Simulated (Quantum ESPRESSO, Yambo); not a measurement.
An input for Yambo 5.3.0 (CdTe (F-43m)):

```
HF_and_locXC
gw0
dyson
ppa
em1d
rim_cut
RandQpts= 1000000
RandGvec= 1 RL
EXXRLvcs= 94 Ry
VXCRLvcs= 376 Ry
Chimod= "HARTREE"
% BndsRnXp
 1 | 194 |
%
NGsBlkXp= 15.5 Ry
% LongDrXp
 1 | 1 | 1 |
%
% GbndRnge
 1 | 194 |
%
DysSolver= "n"
ExtendOut
PPAPntXp= 27.21138 eV
% QPkrange
 1 | 1 | 21 | 24 |
%
GDamping= 1.0 eV
```

The database entry behind the starting cell differs from later determinations by our own check (an axis about 1.1 % short against later determinations), so it need not match the best structure at ambient conditions.

```sh
OMP_NUM_THREADS=1 mpirun -n 8 yambo -F gw7.in -J gw7,gw2_W -C gw7 > gw7.log
```

The stored states that it reads are on a 4×4×4 mesh. It takes space group F-43m (No. 216, cubic). Conventional cell: a = 6.410 Å, b = 6.410 Å, c = 6.410 Å, α = 90.00°, β = 90.00°, γ = 90.00°. Nearest to Cd lie 4 Te at 2.78 Å. Nearest to Te lie 4 Cd at 2.78 Å. Farther neighbours and most contacts between anions are not listed.

Question: Estimate wall time and host memory on 8 MPI ranks of Arm Neoverse V1, shared host.

It took 77 s; on shared hardware allow 38 s to 2.6 min. Peak host memory was 4.7 GiB.

The screening grows as filled bands × empty bands × pairs of k points, times the square of the screening basis for the matrix.

[Paths, hosts, dates, memory and timing lines, banners, echoed tables and standing remarks are left out of the program output.]

[Logs are printed without paths, hosts, clocks, repeated set-up lines and the standing remarks that a program may print on its own settings, such as how far it seeks lower states.]

[Runs of the session that timed out or met a known fault of the program may be left out.]

[Hosts, paths, dates, database ids (printed as entryN), source tags and the programs' standing remarks are cut or masked in the printed files.]

[This study's Quantum ESPRESSO runs used version 7.5.]
